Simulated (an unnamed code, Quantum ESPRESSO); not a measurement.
# Rb2Te (Fm-3m): potentials for phonons, part 3 of 3

Wanted: the same phonon run on Rb2Te (Fm-3m) at several levels.

Quantum ESPRESSO 7.5; DFT LDA, scalar-relativistic, plane waves, JTH PAW pseudopotentials.

So far, mean static dielectric tensor (ions relaxed, fixed cell): step 6 (zone-centre analysis) 5.64.

**9. Self-consistent run for the response, LDA, GBRV ultrasoft**

Level of this step: DFT LDA, scalar-relativistic, plane waves, GBRV ultrasoft pseudopotentials (Quantum ESPRESSO).

scf.in reads:

```
 &control
    calculation='scf',
    prefix='x',
    outdir='./tmp',
    pseudo_dir='./pseudo',
    tprnfor=.true.,
    tstress=.true.,
 /
 &system
    ibrav=2,
    celldm(1)=15.61096326,
    nat=3,
    ntyp=2,
    ecutwfc=40.0,
    ecutrho=240.0,
    occupations='fixed',
    nbnd=14,
 /
 &electrons
    conv_thr=1.0d-12,
    mixing_beta=0.7,
    electron_maxstep=100,
 /
ATOMIC_SPECIES
 Rb     85.4678  Rb.upf
 Te    127.6000  Te.upf
ATOMIC_POSITIONS crystal
 Rb     0.750000000   0.750000000   0.750000000
 Rb     0.250000000   0.250000000   0.250000000
 Te     0.000000000   0.000000000   0.000000000
K_POINTS automatic
 6 6 6 0 0 0
```

Launch:

```console
OMP_NUM_THREADS=1 mpirun -n 4 pw.x -nk 4 -in scf.in > scf.out
```

The program printed:

```text
[banners, grids, parts of the stress and lines that vanish by symmetry left out]
[banner, memory and clock lines left out]
Program PWSCF v.7.5

[...]
kinetic-energy cutoff     =      40.0000  Ry
     charge density cutoff     =     240.0000  Ry
     scf convergence threshold =      1.0E-12
[...]
Exchange-correlation= SLA  PZ   NOGX NOGC
                           (   1   1   0   0   0   0   0)
[...]
48 Sym. Ops., with inversion, found
[...]
number of k points=    16
[...]
End of self-consistent calculation
[...]
highest occupied, lowest unoccupied level (ev):     2.6418    4.4499
!    total energy              =    -133.29194448 Ry
[...]
convergence has been achieved in  11 iterations
[...]
atom    1 type  1   force =     0.00000000    0.00000000    0.00000000
     atom    2 type  1   force =     0.00000000    0.00000000    0.00000000
     atom    3 type  2   force =     0.00000000    0.00000000    0.00000000
     Total force =     0.000000     Total SCF correction =     0.000000
[...]
total   stress  (Ry/bohr**3)                   (kbar)     P=       -0.00
[...]
XML data file, charge density, pseudopotentials, collected wavefunctions
```

Hardware: 4 MPI ranks of Arm Neoverse N1, shared host.

**10. Linear response at Γ, LDA, GBRV ultrasoft**

It starts from a fresh copy of the ground state of step 9.

ph.in reads:

```
phonons
 &inputph
    prefix='x',
    outdir='./tmp',
    fildyn='g.dyn',
    tr2_ph=1.0d-18,
    epsil=.true.,
 /
0.000000000 0.000000000 0.000000000
```

Launch:

```console
OMP_NUM_THREADS=1 mpirun -n 4 ph.x -nk 4 -in ph.in > ph.out
```

The program printed:

```text
[banners, grids, parts of the stress and lines that vanish by symmetry left out]
[banner, memory and clock lines left out]
Program PHONON v.7.5

[...]
Exchange-correlation= PZ
                           (   1   1   0   0   0   0   0)
[...]
kinetic-energy cut-off    =      40.0000  Ry
     charge density cut-off    =     240.0000  Ry
     convergence threshold     =      1.0E-18
[...]
Exchange-correlation= PZ
                           (   1   1   0   0   0   0   0)
[...]
q = (   0.0000000   0.0000000   0.0000000 )
     49 Sym.Ops. (with q -> -q+G )
     G cutoff = 1481.5316  (  59679 G-vectors)     FFT grid: ( 60, 60, 60)
     G cutoff =  987.6877  (  32647 G-vectors)  smooth grid: ( 45, 45, 45)
     number of k points=    16
[...]
Mode symmetry, O_h (m-3m)  point group:
[...]
Dielectric constant
[...]
End of electric fields calculation
          Dielectric constant in cartesian axis
[...]
Effective charges Sum: Mean:        0.00347
[...]
Effective charges (d Force / dE) in cartesian axis with asr applied:
           atom    1  Rb    Mean Z*:        0.94222
[...]
atom    2  Rb    Mean Z*:        0.94222
[...]
atom    3  Te    Mean Z*:       -1.88444
[...]
q = (    0.000000000   0.000000000   0.000000000 )
[...]
freq (    1) =      -0.180143 [THz] =      -6.008915 [cm-1]
     freq (    2) =      -0.180143 [THz] =      -6.008915 [cm-1]
     freq (    3) =      -0.180143 [THz] =      -6.008915 [cm-1]
     freq (    4) =       2.272502 [THz] =      75.802499 [cm-1]
     freq (    5) =       2.272502 [THz] =      75.802499 [cm-1]
     freq (    6) =       2.272502 [THz] =      75.802499 [cm-1]
     freq (    7) =       2.724237 [THz] =      90.870760 [cm-1]
     freq (    8) =       2.724237 [THz] =      90.870760 [cm-1]
     freq (    9) =       2.724237 [THz] =      90.870760 [cm-1]
[...]
Mode symmetry, O_h (m-3m)  point group:
     freq (   1-   3) =         -6.0  [cm-1]   --> T_1u G_15  G_4- I
     freq (   4-   6) =         75.8  [cm-1]   --> T_2g G_25' G_5+ R
     freq (   7-   9) =         90.9  [cm-1]   --> T_1u G_15  G_4- I
```

Numbers from this step:

| Property | Result |
| --- | --- |
| miss of the charge sum rule | 0.003480 e |
| largest acoustic frequency at the zone centre before the sum rule | -6.01 cm⁻¹ |
| highest optical zone-centre mode (no LO-TO term) | 90.87 cm⁻¹ |
| lowest optical zone-centre mode | 75.8 cm⁻¹ |
| mean high-frequency dielectric constant | 3.621 |
| largest Born charge in size (third of the trace) | 1.883 e |

Optical modes; normalised displacements of the dynamical-matrix file. Modes at Γ, with each element's share of the kinetic energy:

```tsv
mode	frequency (cm⁻¹)	symmetry	Rb %	Te %
1	75.8	T2g	100	0
2	75.8	T2g	100	0
3	75.8	T2g	100	0
4	90.9	T1u	43	57
5	90.9	T1u	43	57
6	90.9	T1u	43	57
```

The acoustic modes at Γ come out as far as 6.0 cm⁻¹ from zero, where they should vanish, a small numerical error; the Born charges miss their sum rule by 0.0035 e, which is good.

**11. Modes with the sum rule, LDA, GBRV ultrasoft**

dynmat.in reads:

```
 &input
    fildyn='g.dyn',
    asr='simple',
    lperm=.true.,
 /
```

Launch:

```console
dynmat.x -in dynmat.in > dynmat.out
```

The program printed:

```text
[banners, grids, parts of the stress and lines that vanish by symmetry left out]
[banner, memory and clock lines left out]
Program DYNMAT v.7.5

     Reading Dynamical Matrix from file g.dyn
     ...Force constants read
     ...epsilon and Z* read
     A direction for q was not specified:TO-LO splitting will be absent

     Polarizability (A^3 units)
     multiply by 0.533674 for Clausius-Mossotti correction
        29.400645    0.000000    0.000000
         0.000000   29.400645   -0.000000
[...]
IR activities are in (D/A)^2/amu units

# mode   [cm-1]    [THz]      IR
    1     -0.00   -0.0000    0.0000
    2     -0.00   -0.0000    0.0000
[...]
8     91.04    2.7295    1.1214
    9     91.04    2.7295    1.1214

Electronic dielectric permittivity tensor (relative, adimensional)
[...]
... with zone-center polar mode contributions
[...]
-0.000000    5.668589    0.000000
         0.000000    0.000000    5.668589

[end of the log left out, with the tail of the file of modes that dynmat.x writes under the same name]
```

This step gave:

```yaml
highest_optical_zone_centre_mode_no_lo_to_term: 91.04 cm⁻¹
lowest_optical_zone_centre_mode: 76.13 cm⁻¹
mean_static_dielectric_constant: 5.669
```

Zone-centre frequencies as printed; negative means imaginary. Modes:

```tsv
mode	frequency (cm⁻¹)
1	0
2	0
3	0
4	76.13
5	76.13
6	76.13
7	91.04
8	91.04
9	91.04
```

With LDA and GBRV ultrasoft the highest optical mode lies at 91 cm⁻¹, +0.5 % from the first level, in a cell 0.9 % smaller.

**12. All levels side by side**

Simple sum rule. Levels:

```tsv
functional	potentials	ecutwfc (Ry)	volume (Å³/atom)	pressure (GPa)	gap (eV)	mode 4 (cm⁻¹)	mode 5 (cm⁻¹)	mode 6 (cm⁻¹)	mode 7 (cm⁻¹)	mode 8 (cm⁻¹)	mode 9 (cm⁻¹)	mean ε∞
LDA	JTH PAW	40	47.4	0	1.783	76.05	76.05	76.05	90.6	90.6	90.6	3.604
LDA	GBRV ultrasoft	40	46.98	0	1.808	76.13	76.13	76.13	91.04	91.04	91.04	3.621
```

**13. The same in the unnamed code**

The same cell goes through another code, with its own cutoff. The potentials differ. Its k mesh is centred on Γ.

This step: DFT LDA, scalar-relativistic, plane waves, PseudoDojo norm-conserving pseudopotentials (unnamed code).

input.yaml reads:

```yaml
crystal:
  lattice:
    - [-4.1428611299, 0.0, 4.1428611299]
    - [0.0, 4.1428611299, 4.1428611299]
    - [-4.1428611299, 4.1428611299, 0.0]
  atoms:
    - { symbol: Rb, position: [0.75, 0.75, 0.75] }
    - { symbol: Rb, position: [0.25, 0.25, 0.25] }
    - { symbol: Te, position: [0.0, 0.0, 0.0] }
kpoints:
  mp_grid: { grid: [6, 6, 6] }
hamiltonian:
  xc: lda
  pseudopotentials: { kind: nc, accuracy: standard }
scf:
  occupations: { method: fixed }
output:
  eigenvalues: true
phonons:
  method: dfpt
  dielectric: true
  rigid_motions: translations
```

Launch:

```console
dft run input.yaml --threads 4 --pin off --max-ram 8192MiB --backend cpu --events-out ev --progress --plain --runs-dir out
```

The program printed:

```text
Engine: dft, aarch64-unknown-linux-gnu
Pseudopotentials: kind: nc
Pseudopotential: Rb, nc, valence charge 9, recommended cutoff 571.439111 eV (normal), Rb.nc.paw (PseudoDojo's, or run here from an input of PseudoDojo's; its table is named by hamiltonian.pseudopotentials.accuracy)
Pseudopotential: Te, nc, valence charge 16, recommended cutoff 1120 eV (normal), Te.nc.paw (PseudoDojo's, or run here from an input of PseudoDojo's; its table is named by hamiltonian.pseudopotentials.accuracy)
Functional definition: SPW92
  exchange = slater_x
  correlation = pw_c
Crystal: 3 atoms, lattice volume = 142.210 Å³
Basis set: ecut = 1120 eV, 12039 PW (Γ), exchange–correlation on 128×128×128 points (8 copies of the dense FFT grid, shifted against one another)
Bands: 21, of which v1, the nominal top of the filled ones, is band 17 counted from 1 (16 counted from 0)
Symmetry: 48 space group operations
k-points: 46 of 216 (irreducible under 4 space group operations, time reversal used)
Non-local potential: Rb, projectors of the file, l = 0: 2, l = 1: 2, l = 2: 2
Non-local potential: Te, projectors of the file, l = 0: 3, l = 1: 2, l = 2: 2, l = 3: 2
Initial density: superposition of atomic densities (chi_scale 0.1, normalization cell, long waves kept (reshape's long-wave potential 0.00 eV rms))
Initial wavefunctions: pseudopotential atomic-orbital guess
Functional: x = slater, c = lda
SCF iter   1: F=—  HF=-4324.408007 eV  |F-HF|=—  |Δ(HF+E_count)|=         —  Δρ=2.97e-2  dr2=1.98e0  ethr=3.10e-3  ⟨swp⟩=5.9  Hψ=4190  notcnv=0  defer=55
preconditioner: auto → Resta (q_TF=auto, 2.149 Å⁻¹)  ε∞=2.4  [insulator: Δε(μ)=1.389 eV  Ē_g=11.702 eV  n_scr=26 (ndim 8)  ℏωp=13.9 eV  f_vac=0.022  ε∞_Penn≈2.4]
SCF iter   2: F=—  HF=-4323.663552 eV  |F-HF|=—  |Δ(HF+E_count)|=   7.44e-1  Δρ=1.07e-2  dr2=2.50e-1  ethr=3.10e-3  ⟨swp⟩=3.9  Hψ=2652  notcnv=0  defer=74
SCF iter   3: F=—  HF=-4323.582410 eV  |F-HF|=—  |Δ(HF+E_count)|=   8.11e-2  Δρ=3.32e-3  dr2=3.50e-2  ethr=7.35e-4  ⟨swp⟩=3.8  Hψ=1893  notcnv=0  defer=87
SCF iter   4: F=—  HF=-4323.580287 eV  |F-HF|=—  |Δ(HF+E_count)|=   2.12e-3  Δρ=5.79e-4  dr2=1.10e-3  ethr=1.03e-4  ⟨swp⟩=2.0  Hψ=1128  notcnv=0  defer=87
SCF iter   5: F=—  HF=-4323.581076 eV  |F-HF|=—  |Δ(HF+E_count)|=   7.90e-4  Δρ=1.77e-4  dr2=5.24e-5  ethr=3.24e-6  ⟨swp⟩=3.8  Hψ=1846  notcnv=0  defer=87
SCF iter   6: F=—  HF=-4323.581153 eV  |F-HF|=—  |Δ(HF+E_count)|=   7.70e-5  Δρ=2.69e-5  dr2=1.15e-6  ethr=1.54e-7  ⟨swp⟩=2.0  Hψ=1790  notcnv=0  defer=87
SCF iter   7: F=—  HF=-4323.581246 eV  |F-HF|=—  |Δ(HF+E_count)|=   9.28e-5  Δρ=5.16e-6  dr2=3.45e-8  ethr=3.39e-9  ⟨swp⟩=2.3  Hψ=1579  notcnv=0  defer=84
SCF iter   8: F=—  HF=-4323.581246 eV  |F-HF|=—  |Δ(HF+E_count)|=   7.72e-8  Δρ=6.00e-7  dr2=3.29e-10  ethr=1.02e-10  ⟨swp⟩=2.5  Hψ=1708  notcnv=0  defer=84
SCF iter   9: F=-4323.581246 eV  HF=-4323.581246 eV  |F-HF|=7.28e-12  |Δ(HF+E_count)|=   1.02e-9  Δρ=1.00e-7  dr2=1.08e-11  ethr=1.00e-12  ⟨swp⟩=14.3  Hψ=7748  notcnv=0
SCF 1 converged in 9 iterations: F = -4323.581246 eV  dr2 = 1.08e-11
NSCF: frozen V_eff on 3 k-points
DFPT response loops at Γ: preconditioner auto → none (the input reference at scf.mixing.eps_inf says where Resta's filter doesn't serve); β = 0.50; Broyden in place of MSR1
── the response to a field inside a basis, on 6×6×6 k-points: an SCF that follows is theirs, and a resumed run solves both again ──
Bands: 18, of which v1, the nominal top of the filled ones, is band 17 counted from 1 (16 counted from 0)
k-points: 28 of 216 (irreducible under 12 space group operations)
Initial density: handed on by an earlier stage of this run
Initial wavefunctions: pseudopotential atomic-orbital guess (no wavefunctions were taken with the density)
Eigensolver: Dense (28 Hₖ)
SCF iter   1: F=—  HF=-4323.575216 eV  |F-HF|=—  |Δ(HF+E_count)|=         —  Δρ=4.69e-5  dr2=4.61e-7  ethr=1.00e-1
preconditioner: auto → Resta (q_TF=auto, 2.149 Å⁻¹)  ε∞=2.8  [insulator: Δε(μ)=1.961 eV  Ē_g=10.353 eV  n_scr=26 (ndim 8)  ℏωp=13.9 eV  f_vac=0.160  ε∞_Penn≈2.8]
SCF iter   2: F=—  HF=-4323.575216 eV  |F-HF|=—  |Δ(HF+E_count)|=   2.79e-7  Δρ=2.38e-5  dr2=1.18e-7  ethr=1.36e-9
SCF iter   3: F=-4323.575216 eV  HF=-4323.575216 eV  |F-HF|=6.38e-10  |Δ(HF+E_count)|=   1.27e-7  Δρ=1.10e-6  dr2=9.83e-10  ethr=3.47e-10
SCF 1 converged in 3 iterations: F = -4323.575216 eV  dr2 = 9.83e-10
DFPT response loops at Γ: mixed as the last ones told, above
SCF converged after 9 iterations
Free energy (F): -4323.581246 eV
Harris-Foulkes:  -4323.581246 eV  (|F-HF|=7.28e-12)
Internal energy: -4323.581246 eV  (E = F + TS)
E sigma→0 (E₀):  -4323.581246 eV
Fermi energy:    3.284181 eV
--- Per-component energies (eV) ---
  E_band       = -479.508640
  E_kinetic    = 1939.856592
  E_local      = -3430.169676  (includes V_loc(G=0)·N_el)
  E_nonlocal   = -849.151556
  E_hartree    = 1277.609757
  E_xc         = -1041.642136
  E_vxc        = -695.263350  (∫ρ·V_xc dr)
  E_ewald      = -2220.084227
  E_smearing   = -0.000000  (= −TS)
  E_closure    = 0.000000  (closes the sum)
  Σ components = -4323.581246   (vs F -4323.581246, Δ=0.00e0)
--- Band table (eV; the first three rows and the last of 46) ---
  k-point 0: bands = [... 13 lower, -5.4587, 2.9759, 2.9759, 2.9759, 5.0801, 7.5062, 7.5062, 9.7587]
  k-point 1: bands = [... 13 lower, -5.3694, 2.7974, 3.0197, 3.0197, 5.6335, 7.5668, 7.5668, 9.0824]
  k-point 2: bands = [... 13 lower, -5.2158, 2.6263, 3.1099, 3.1099, 6.5677, 7.7593, 7.7593, 8.0979]
  k-point 45: bands = [... 13 lower, -5.0975, 2.3579, 3.2842, 3.2842, 6.0954, 7.1673, 8.5215, 9.1274]
--- Phonons (Γ-DFPT): 2 representative perturbations + reference, on 46 of 216 k-points (Σ response iterations 7) ---
  k mesh reduced under 4 symmetry operations, with k and −k counted as one. Each operation leaves every solved perturbation unchanged. A smaller set is not considered because the run solves the response to a homogeneous field
  ASR residual: 2.483e-4 → 0.000e0 eV/Å²; symmetrization residual: 3.829e-5 eV/Å²
  ASR residual per site (eV/Å²): 6.68e-5 6.68e-5 2.48e-4
  Γ frequencies (cm⁻¹): 0.00 0.00 0.00 75.10 75.10 75.10 89.41 89.41 89.41
  ε∞ (high-frequency dielectric tensor):
        3.617306     0.000000     0.000000
        0.000000     3.617306     0.000000
        0.000000     0.000000     3.617306
  ε⁰ (static dielectric tensor: ions relaxed, cell fixed):
        5.737824     0.000000    -0.000000
        0.000000     5.737824     0.000000
       -0.000000     0.000000     5.737824
  ε⁰ − ε∞ (ionic part):
        2.120518     0.000000    -0.000000
        0.000000     2.120518     0.000000
       -0.000000     0.000000     2.120518
  softest optical mode at Γ: 75.10 cm⁻¹; the repairs (sum rule, projections) moved no ω² at Γ by more than (1.28 cm⁻¹)²
  Born effective charges Z* (e; rows j = field, columns β = displacement):
    site 0:
         0.94601    0.00000   -0.00000
         0.00000    0.94601   -0.00000
        -0.00000   -0.00000    0.94601
    site 1:
         0.94601    0.00000   -0.00000
         0.00000    0.94601   -0.00000
        -0.00000   -0.00000    0.94601
    site 2:
        -1.89201   -0.00000    0.00000
        -0.00000   -1.89201    0.00000
         0.00000    0.00000   -1.89201
  Z* charge neutrality: 4.631e-4 e pre-enforcement
  solved inside a basis spanned on kpoints, on 6×6×6 k-points, its susceptibility summed on 10×10×10: ε∞ is read to err by 8.7e-3, Z* by 1.7e-2 e (field_mesh: kpoints solves on kpoints); Z* is corrected for what the basis lacks
  optical modes at Γ without the LO–TO term, one row a degenerate level:
      ω (cm⁻¹)  modes    IR ((D/Å)²/amu)
         75.10      3             0.0000
         89.41      3             3.3911
  optical modes at Γ + LO–TO along q̂ = [1.0000, 0.0000, 0.0000]:
      ω (cm⁻¹)  modes    IR ((D/Å)²/amu)
         75.10      3             0.0000
         89.41      2             2.2608
        112.61      1             1.1304
  optical modes at Γ + LO–TO along q̂ = [0.0000, 1.0000, 0.0000]:
      ω (cm⁻¹)  modes    IR ((D/Å)²/amu)
         75.10      3             0.0000
         89.41      2             2.2608
        112.61      1             1.1304
  optical modes at Γ + LO–TO along q̂ = [0.0000, 0.0000, 1.0000]:
      ω (cm⁻¹)  modes    IR ((D/Å)²/amu)
         75.10      3             0.0000
         89.41      2             2.2608
        112.61      1             1.1304
```

Run time: 3.2 min. Hardware: 4 threads; peak memory 2.6 GiB; 12 min of CPU time.

This step gave:

* gap on the k-mesh: 1.796 eV
* volume per atom: 47.40 Å³
* sum-rule residual before enforcement: 2.48e-4 eV/Å²
* miss of the charge sum rule: 4.63e-4 e
* estimated error of the dielectric tensor: 0.008710
* estimated error of the Born charges: 0.01742 e
* highest optical zone-centre mode (no LO-TO term): 89.41 cm⁻¹
* lowest optical zone-centre mode: 75.1 cm⁻¹
* mean high-frequency dielectric constant: 3.617
* largest Born charge in size (third of the trace): 1.892 e
* mean static dielectric constant: 5.738
* highest mode moved by the LO-TO term: 112.6 cm⁻¹

Transverse modes. Lines of the infrared spectrum (strongest = 100):

```tsv
position (cm⁻¹)	label	IR intensity ((D/Å)²/amu), degenerate modes summed, relative
75	T2g	0.0
89	T1u	100
```

**14. Side by side: QE JTH and the unnamed code, PseudoDojo**

Numbers from this step:

* root-mean-square difference: 1.08 cm⁻¹
* largest difference: 1.19 cm⁻¹

Frequencies side by side, by row:

```tsv
q (reciprocal lattice)	mode	QE JTH (cm⁻¹)	unnamed code, PseudoDojo (cm⁻¹)
0 0 0	1	0	0
0 0 0	2	0	0
0 0 0	3	0	0
0 0 0	4	76.05	75.1
0 0 0	5	76.05	75.1
0 0 0	6	76.05	75.1
0 0 0	7	90.6	89.41
0 0 0	8	90.6	89.41
0 0 0	9	90.6	89.41
```

The two runs side by side. Further quantities:

```tsv
quantity	QE JTH	unnamed code, PseudoDojo
mean ε∞	3.604	3.617
largest Born charge in size (e; the first before, the second after the charge sum rule)	1.878	1.892
```

At the zone centre the largest difference (acoustic modes at Γ apart) is 1 % of the highest mode.

**15. Results**

```json
{
  "space group after relaxation": "Fm-3m",
  "volume per atom": "47.4 Å³",
  "gap on the k-mesh": "1.78 eV",
  "highest optical zone-centre mode (no LO-TO term)": "90.6 cm⁻¹",
  "lowest optical zone-centre mode": "76.0 cm⁻¹",
  "highest mode moved by the LO-TO term": "113.4 cm⁻¹",
  "mean high-frequency dielectric constant": "3.60",
  "largest Born charge in size (third of the trace)": "1.88 e",
  "mean static dielectric constant": "5.64",
  "imaginary optical modes at the zone centre, first level (no q mesh in this session)": "none",
  "highest listed optical mode, LDA with JTH PAW": "90.6 cm⁻¹",
  "highest listed optical mode, LDA with GBRV ultrasoft": "91.04 cm⁻¹",
  "largest difference from the unnamed code, PseudoDojo": "1.19 cm⁻¹"
}
```

In words: Counted from their means, the levels span 0.9 % in volume and 0.5 % in the highest listed mode, with one functional throughout. At the LDA level the optical modes of Rb2Te (Fm-3m) at the zone centre (no LO-TO term) run from 76 to 91 cm⁻¹. Along the directions run, the highest mode that the macroscopic field moves lies at 113 cm⁻¹. Lattice motion raises the mean dielectric constant from 3.604 to 5.644. The Born charge of Te is -1.878 e against a formal charge of -2, close to the ionic value. Of the 6 optical modes, 3 are Raman active alone and 3 are infrared active alone; inversion symmetry keeps the two sets apart. QE JTH and the unnamed code, PseudoDojo differ by 1.1 cm⁻¹ in the root mean square and by 1.2 cm⁻¹ at most, 1.3 % of the highest mode compared (acoustic modes at Γ left out); the two use different potentials, and the cell was not relaxed for the second set. These are harmonic frequencies at zero temperature: anharmonic shifts and linewidths and thermal expansion are left out. Spin-orbit coupling is left out, which can matter for the heavy elements here. The LDA runs differ in the fit of the correlation energy, Perdew-Zunger in some and Perdew-Wang in others. The structure comes from a database and need not be the phase that is stable at ambient conditions.

[Host names and launcher messages were left out of these logs when they were recorded.]

[Logs are printed without paths, hosts, clocks, repeated set-up lines and the standing remarks that a program may print on its own settings, such as how far it seeks lower states.]

[Hosts, paths, dates, database ids (printed as entryN), source tags and the programs' standing remarks are cut or masked in the printed files.]
